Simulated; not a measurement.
Entries from a set of simulations; values are calculated unless marked as measured.

```cif
data_na2h2pt
_symmetry_space_group_name_H-M 'P 1'
_symmetry_Int_Tables_number 1
_cell_length_a 3.6671
_cell_length_b 5.0754
_cell_length_c 18.3600
_cell_angle_alpha 90.000
_cell_angle_beta 90.000
_cell_angle_gamma 43.737
_cell_volume 236.25
loop_
_atom_site_label
_atom_site_type_symbol
_atom_site_fract_x
_atom_site_fract_y
_atom_site_fract_z
_atom_site_occupancy
Pt1 Pt 0.00000 0.00000 0.50000 1
Na2 Na 0.00000 0.50000 0.41845 1
Na3 Na 0.00000 0.50000 0.58155 1
H4 H 0.00000 0.00000 0.40856 1
H5 H 0.00000 0.00000 0.59144 1
_calc_subject 'Polarisability and absorbance of two-dimensional Na2H2Pt (model structure)'
_calc_method 'DFT, PBE, plane-wave PAW, default files, scalar-relativistic, independent-particle optical response without local fields (and 2 further levels or steps)'
_calc_program 'unnamed code'
_calc_settings_of_one_run 'response mesh 20×20×1, line width 0.15 eV, carrier damping 0.05 eV, cutoff 420 eV, Fermi-Dirac occupations, smearing width 0.05 eV, geometry relaxed'
_calc_cost '3 runs, 86 s in all on 4 threads of Intel Xeon Platinum 8488C (Sapphire Rapids), shared host (the runs of this entry)'
_calc_notes 'Values taken over the cell’s volume include its vacuum. The program’s warnings: optics band completion and optics on partly filled bands. The Fermi-Dirac width of 0.05 eV acts as an electron temperature of 580 K in the carriers’ term. The carriers’ damping of 0.05 eV is typed, not computed; it shapes the response at the lowest energies. Spin-orbit coupling is left out although heavy atoms are present.'
_calc_gap_on_the_path '0 eV'
_calc_strongest_absorbance_peak '9.19 eV'
_calc_peak_absorbance '7.84 %'
```

[Logs are printed without paths, hosts, clocks, repeated set-up lines and the standing remarks that a program may print on its own settings, such as how far it seeks lower states.]

[Hosts, paths, dates, database ids (printed as entryN), source tags and the programs' standing remarks are cut or masked in the printed files.]
